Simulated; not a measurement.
# Optical spectrum of HgI2 (model structure), level by level

Aim: to see which settings the spectrum of HgI2 (model structure) depends on, and what each costs. The structure is a model built here, which may or may not match a known phase.

Calculated with an electronic-structure code; DFT, PBE, plane-wave PAW, default files, scalar-relativistic, independent-particle optical response without local fields.

**1. Starting point**

The cell holds 3 atoms: 1 Hg and 2 I. Its edges and angles: a = 4.240 Å, b = 4.240 Å, c = 30.469 Å, α = 90.0°, β = 90.0°, γ = 60.0°. All Cd replaced by Hg in a single layer of CdI2. Vacuum lies along c. The height across the vacuum is the one that the program set for its solve, not the one typed.

**2. Relaxation**

The structure was built or cut out here, so it is relaxed before any spectrum is computed.

This step: DFT, PBE, plane-wave PAW, default files, scalar-relativistic, relaxation.

Input file input.yaml:

```yaml
crystal:
  lattice:
    - [4.23954616, 0.0, 0.0]
    - [2.11977308, 3.67155468, 0.0]
    - [0.0, 0.0, 19.42214369]
  atoms:
    - { symbol: Hg, position: [0.0, 0.0, 0.49998599] }
    - { symbol: I, position: [0.66666667, 0.66666667, 0.41415565] }
    - { symbol: I, position: [0.33333333, 0.33333333, 0.58584435] }
  periodic: [true, true, false]
kpoints:
  mp_grid: { grid: [7, 7, 1] }
scf:
  occupations: { method: fermi_dirac, width: 0.05 }
hamiltonian:
  xc: pbe
  pseudopotentials: { kind: paw }
output:
  forces: true
  stress: true
relax:
  f_tol: 0.02
  max_steps: 50
  cell: {}
```

Command:

```sh
$ dft run input.yaml --threads 4 --pin off --max-ram 8192MiB --backend cpu --events-out ev --progress --plain --runs-dir out
```

Numbers of over 12 decimals in the logs are rounded to 6 here.

Log:

```text
[...]
F+E_penalty+E_count = -28839.96116019 eV   max|allowed force component| = 2.265e-3 eV/Å   (the final SCF, on the basis selected at the relaxed cell)
  cell:  # Å, volume = 504.9294 Å³
    - [4.374415, 0.0, 0]
    - [2.187208, 3.788355, 0]
    - [0, 0, 30.469125]
  atoms:
    - { symbol: Hg, position: [0, 0.0, 0.318715] }
    - { symbol: I, position: [0.666667, 0.666667, 0.261602] }
    - { symbol: I, position: [0.333333, 0.333333, 0.375829] }
[key lines of the parts left out:]
SCF converged after 8 iterations
Free energy (F): -28839.961160 eV
Fermi energy:    -5.455352 eV
P = ½ c Tr σ = 0.0156 N/m
```

Run time: 4.1 s. Hardware: 4 threads of AMD EPYC 9R45, shared host; peak memory 0.91 GiB.

With the open boundary the program solves in a cell lengthened to 30.5 Å along the normal; volumes below are of that cell.

Step by step:

```
step  energy less that of the first step (eV)  largest force component (eV/Å)  volume (Å³)
   1                                   0.0000                          0.6882       474.27
   2                                  -0.0777                          0.3210       483.18
   3                                  -0.1124                          0.0637       491.34
   4                                  -0.1183                          0.0240       499.84
   5                                  -0.1193                          0.0022       504.93
  6*                                  -0.1202                          0.0023       504.93
```

Relaxation steps marked * repeat the geometry before them on a plane-wave basis chosen anew for their cell, so energy and pressure can jump there.

The run keeps the 12 symmetry operations that it works with, so distortions that break them were not tested.

```
cell as run  before  after  change
      a (Å)   4.240  4.374  +3.2 %
      b (Å)   4.240  4.374  +3.2 %
```

The atoms that moved most (Å, along periodic axes as changes of fractional coordinates times the final cell, across vacuum about the mean position):

```
atom     dx     dy      dz  length
  I3  0.000  0.000   0.073   0.073
  I2  0.000  0.000  -0.073   0.073
```

Final coordinates:

```cif
data_structure
_symmetry_space_group_name_H-M 'P 1'
_symmetry_Int_Tables_number 1
_cell_length_a 4.3744
_cell_length_b 4.3744
_cell_length_c 30.4691
_cell_angle_alpha 90.000
_cell_angle_beta 90.000
_cell_angle_gamma 60.000
_cell_volume 504.93
loop_
_atom_site_label
_atom_site_type_symbol
_atom_site_fract_x
_atom_site_fract_y
_atom_site_fract_z
_atom_site_occupancy
Hg1 Hg 0.00000 0.00000 0.31872 1
I2 I 0.66667 0.66667 0.26160 1
I3 I 0.33333 0.33333 0.37583 1
```

The relaxation ends with a largest force component of 0.0023 eV/Å.

**3. Spectrum**

With the density converged, the vertical transitions are summed over the zone.

This step: DFT, PBE, plane-wave PAW, default files, scalar-relativistic, independent-particle optical response without local fields.

Input file input.yaml:

```yaml
crystal:
  lattice:
    - [4.3744154509, 0.0, 0.0]
    - [2.1872077255, 3.7883549072, 0.0]
    - [0.0, 0.0, 18.48]
  atoms:
    - { symbol: Hg, position: [0.0, 0.0, 0.5] }
    - { symbol: I, position: [0.6666666667, 0.6666666667, 0.405832942] }
    - { symbol: I, position: [0.3333333333, 0.3333333333, 0.594167058] }
kpoints:
  mp_grid: { grid: [7, 7, 1] }
scf:
  occupations: { method: fixed }
hamiltonian:
  xc: pbe
  pseudopotentials: { kind: paw }
output:
  optics:
    e_range: [0, 12]
    de: 0.05
    sigma: 0.05
    nscf_kmesh: { grid: [12, 12, 1] }
    bands: { spectra_wanted_up_to: 12 }
```

Log:

```text
[...]
Crystal: 3 atoms, lattice volume = 306.248 Å³
Basis set: ecut = 420 eV, 6031 PW (Γ)
Bands: 33, of which v1, the nominal top of the filled ones, is band 27 counted from 1 (26 counted from 0)
[...]
k-points: 8 of 49
[...]
SCF 1 converged in 10 iterations: F = -28839.961186 eV  dr2 = 3.41e-13
[...]
SCF converged after 10 iterations
Free energy (F): -28839.961186 eV
[...]
Fermi energy:    -1.674113 eV
[...]
(head of the table of spectra)
# eps_inf(xx yy zz) = 3.452338 3.452338 3.021193
# eps_inf_bands = all
# eps_inf_summed_bands(xx yy zz) = 3.384930 3.384930 2.953672
# eps_inf_completed(xx yy zz) = 3.452338 3.452338 3.021193
# k_sum = mesh_cells
# eps2_relative_error = 0.0012
# eps_inf_relative_error = 0.0037
# f_sum_n_eff(xx yy zz) = 21.189095 21.189095 21.138674 of n_electrons = 54.000000
# f_sum_n_eff_momentum_only(xx yy zz) = 15.334904 15.334904 15.238238
# n_bands = 67
# n_bands_set_by = photon_energy
# valid_up_to_ev = 16.906965
# evaluated_top_ev = 132.450000
# all_electron_strengths = true
# band_completion = completed
# lanczos_steps = 11
# wanted_up_to_ev = 12.000000
# change_inside_cells = 0.0023 (estimated)
```

Wall time 13 s (4 threads); peak memory 1.3 GiB; 50 s of CPU time.

Numbers from this step:

* static polarisability along x: 3.606 Å
* onset (0.5 % absorbance, or the direct gap if higher): 1.986 eV
* strongest absorbance peak: 3.002 eV
* peak absorbance: 23.11 %
* least direct gap on the mesh: 1.590 eV
* bands summed: 67
* spectra valid up to: 16.91 eV
* program's estimate of the k-sum error in Im epsilon: 0.12 %
* electrons in the f-sum: 21.19

The absorbance of the free sheet, E ∥ x or y has structure finer than the step of the table below, so its rows give means over 0.25 eV, whole bins alone (the curve runs from 0 to 12 eV). Peaks (eV: height): 3.000: 23.1, 5.200: 21.8, 6.400: 19.4, 6.600: 16.5, 7.050: 13.9, 8.400: 13.8, 10.100: 8.80.

Table of absorbance of the free sheet, E ∥ x or y by photon energy; means over each step:

```
photon energy (eV)  absorbance of the free sheet, E ∥ x or y (%)
              1.25                                             0
              1.50                                       0.00602
              1.75                                         0.165
              2.00                                         0.520
              2.25                                          2.77
              2.50                                          5.62
              2.75                                          5.96
              3.00                                          17.6
              3.25                                          9.24
              3.50                                          6.94
              3.75                                          6.47
              4.00                                          6.34
              4.25                                          5.99
              4.50                                          2.57
              4.75                                          2.94
              5.00                                          8.20
              5.25                                          16.5
              5.50                                          9.23
              5.75                                          7.82
              6.00                                          7.12
              6.25                                          12.0
              6.50                                          16.6
              6.75                                          10.6
              7.00                                          12.0
              7.25                                          10.4
              7.50                                          7.80
              7.75                                          6.17
              8.00                                          7.25
              8.25                                          11.4
              8.50                                          11.8
              8.75                                          10.1
              9.00                                          8.97
              9.25                                          7.41
              9.50                                          7.04
              9.75                                          6.67
             10.00                                          7.85
             10.25                                          7.45
             10.50                                          6.76
             10.75                                          6.38
             11.00                                          6.32
             11.25                                          5.76
             11.50                                          5.54
             11.75                                          6.85
```

**4. Functional r2SCAN**

r2SCAN is a meta-GGA; through the kinetic-energy density it tends to open gaps somewhat over a GGA.

This step: DFT, r2SCAN, plane-wave PAW, default files, scalar-relativistic, independent-particle optical response without local fields.

Edit input.yaml of step 3 so:

```diff
@@ -14,3 +14,3 @@
 hamiltonian:
-  xc: pbe
+  xc: r2scan
   pseudopotentials: { kind: paw }
```

Log:

```text
[...]
Crystal: 3 atoms, lattice volume = 306.248 Å³
Basis set: ecut = 500 eV, 7693 PW (Γ), exchange–correlation on 128×128×540 points (64 copies of the dense FFT grid, shifted against one another)
Bands: 33, of which v1, the nominal top of the filled ones, is band 27 counted from 1 (26 counted from 0)
[...]
k-points: 8 of 49
[...]
SCF 1 converged in 10 iterations: F = -28884.716785 eV  dr2 = 1.42e-12
[...]
SCF converged after 10 iterations
Free energy (F): -28884.716785 eV
[...]
Fermi energy:    -1.988174 eV
[...]
(head of the table of spectra)
# eps_inf(xx yy zz) = 3.113364 3.113364 2.773428
# eps_inf_bands = all
# eps_inf_summed_bands(xx yy zz) = 3.046364 3.046364 2.706807
# eps_inf_completed(xx yy zz) = 3.113364 3.113364 2.773428
# k_sum = mesh_cells
# eps2_relative_error = 0.0014
# eps_inf_relative_error = 0.0037
# f_sum_n_eff(xx yy zz) = 21.706952 21.706952 21.722256 of n_electrons = 54.000000
# f_sum_n_eff_momentum_only(xx yy zz) = 14.332587 14.332587 14.270147
# n_bands = 65
# n_bands_set_by = photon_energy
# valid_up_to_ev = 17.410276
# evaluated_top_ev = 134.800000
# all_electron_strengths = true
# band_completion = completed
# lanczos_steps = 14
# wanted_up_to_ev = 12.000000
# change_inside_cells = 0.0025 (estimated)
```

It took 23 s on 4 threads; peak memory 1.7 GiB.

This step gave:

| Property | Result |
| --- | --- |
| static polarisability along x | 3.108 Å |
| onset (0.5 % absorbance, or the direct gap if higher) | 2.337 eV |
| strongest absorbance peak | 5.759 eV |
| peak absorbance | 24.54 % |
| least direct gap on the mesh | 1.851 eV |
| bands summed | 65 |
| spectra valid up to | 17.41 eV |
| program's estimate of the k-sum error in Im epsilon | 0.14 % |
| electrons in the f-sum | 21.71 |

The absorbance of the free sheet has structure finer than the step of the table below, so its rows give means over 0.5 eV, whole bins alone (the curve runs from 0 to 12 eV). Peaks (eV: height): base run 3.00: 23.1, 5.20: 21.8, 6.40: 19.4, 6.60: 16.5, 7.05: 13.9, 8.40: 13.8, 10.10: 8.80; functional r2SCAN 3.30: 23.7, 5.75: 24.4, 7.00: 20.5, 7.20: 16.3, 7.65: 16.3, 8.85: 14.3, 10.05: 9.60.

The runs together. Table of absorbance of the free sheet by photon energy; means over each step:

```
photon energy (eV)  base run (%)  functional r2SCAN (%)
               1.0             0                      0
               1.5        0.0242                      0
               2.0         0.641                  0.139
               2.5          4.97                   1.82
               3.0          13.2                   7.75
               3.5          7.18                   12.5
               4.0          6.67                   6.86
               4.5          3.07                   5.46
               5.0          9.86                   1.63
               5.5          9.81                   6.59
               6.0          8.09                   12.7
               6.5          14.9                   8.47
               7.0          10.8                   14.5
               7.5          8.04                   11.9
               8.0          7.70                   8.88
               8.5          11.6                   7.66
               9.0          8.71                   11.8
               9.5          6.97                   9.33
              10.0          7.72                   7.27
              10.5          6.64                   7.20
              11.0          6.29                   6.97
              11.5          5.92                   6.71
```

The static polarisability goes from 3.61 to 3.11 Å, the least direct gap goes from 1.59 to 1.85 eV, the onset goes from 1.99 to 2.34 eV and the strongest peak, at 3.00 eV before, now lies at 5.76 eV (another peak of like height takes the lead), at 1.7 times the base run's time.

**5. Spin-orbit coupling**

Does spin-orbit coupling matter here? It needs spinor wave functions, so it costs several times more.

This step: DFT, PBE, plane-wave PAW, default files, with spin-orbit coupling, independent-particle optical response without local fields.

Edit input.yaml of step 4 so:

```diff
@@ -14,4 +14,7 @@
 hamiltonian:
-  xc: r2scan
-  pseudopotentials: { kind: paw }
+  xc: pbe
+  pseudopotentials: { kind: paw_fr }
+magnetization:
+  noncollinear: true
+  spin_orbit: true
 output:
```

Log:

```text
[...]
Crystal: 3 atoms, lattice volume = 306.248 Å³
Basis set: ecut = 420 eV, 6031 PW (Γ)
Bands: 66, of which v1, the nominal top of the filled ones, is band 54 counted from 1 (53 counted from 0)
[...]
k-points: 8 of 49
[...]
SCF 1 converged in 11 iterations: F = -28886.696764 eV  dr2 = 1.46e-12
[...]
SCF converged after 11 iterations
Magnetization: |M| = 0.0000 μB,  M = (+0.0000, +0.0000, +0.0000) μB
[...]
Free energy (F): -28886.696764 eV
[...]
Fermi energy:    -1.339145 eV
[...]
(head of the table of spectra)
# eps_inf(xx yy zz) = 3.557657 3.557657 3.054439
# eps_inf_bands = all
# eps_inf_summed_bands(xx yy zz) = 3.490468 3.490468 2.986988
# eps_inf_completed(xx yy zz) = 3.557657 3.557657 3.054439
# k_sum = mesh_cells
# eps2_relative_error = 0.0010
# eps_inf_relative_error = 0.0038
# f_sum_n_eff(xx yy zz) = 21.264676 21.264676 21.208331 of n_electrons = 54.000000
# f_sum_n_eff_momentum_only(xx yy zz) = 15.391777 15.391777 15.289749
# n_bands = 135
# n_bands_set_by = photon_energy
# valid_up_to_ev = 16.803800
# evaluated_top_ev = 132.250000
# all_electron_strengths = true
# band_completion = completed
# lanczos_steps = 9
# wanted_up_to_ev = 12.000000
# change_inside_cells = 0.0004 (estimated)
```

The job ended after 1.8 min (4 threads; peak memory 2.6 GiB; 5.8 min of CPU time).

This step gave:

| Quantity | Value |
| --- | --- |
| static polarisability along x | 3.761 Å |
| onset (0.5 % absorbance, or the direct gap if higher) | 1.887 eV |
| strongest absorbance peak | 4.895 eV |
| peak absorbance | 19.87 % |
| least direct gap on the mesh | 1.434 eV |
| bands summed | 135 |
| spectra valid up to | 16.80 eV |
| program's estimate of the k-sum error in Im epsilon | 0.1 % |
| electrons in the f-sum | 21.26 |

The absorbance of the free sheet has structure finer than the step of the table below, so its rows give means over 0.5 eV, whole bins alone (the curve runs from 0 to 12 eV). Peaks (eV: height): base run 3.00: 23.1, 5.20: 21.8, 6.40: 19.4, 6.60: 16.5, 7.05: 13.9, 8.40: 13.8, 10.10: 8.80; spin-orbit coupling 2.60: 11.7, 4.90: 19.8, 6.10: 16.3, 6.75: 15.4, 7.25: 13.5, 8.20: 11.3, 8.45: 13.0.

The runs together. Table of absorbance of the free sheet by photon energy; means over each step:

```
photon energy (eV)  base run (%)  spin-orbit coupling (%)
               1.0             0                        0
               1.5        0.0242                   0.0698
               2.0         0.641                     2.32
               2.5          4.97                     8.29
               3.0          13.2                     6.29
               3.5          7.18                     8.92
               4.0          6.67                     6.54
               4.5          3.07                     5.93
               5.0          9.86                     11.3
               5.5          9.81                     8.84
               6.0          8.09                     10.5
               6.5          14.9                     9.07
               7.0          10.8                     9.39
               7.5          8.04                     9.61
               8.0          7.70                     9.80
               8.5          11.6                     9.80
               9.0          8.71                     8.72
               9.5          6.97                     7.80
              10.0          7.72                     8.28
              10.5          6.64                     6.69
              11.0          6.29                     6.53
              11.5          5.92                     5.94
```

The static polarisability goes from 3.61 to 3.76 Å, the least direct gap goes from 1.59 to 1.43 eV, the onset goes from 1.99 to 1.89 eV and the strongest peak, at 3.00 eV before, now lies at 4.89 eV, at 7.9 times the base run's time.

(Continued in part 2 of 2.)

[Logs are printed without paths, hosts, clocks, repeated set-up lines and the standing remarks that a program may print on its own settings, such as how far it seeks lower states.]

[Hosts, paths, dates, database ids (printed as entryN), source tags and the programs' standing remarks are cut or masked in the printed files.]
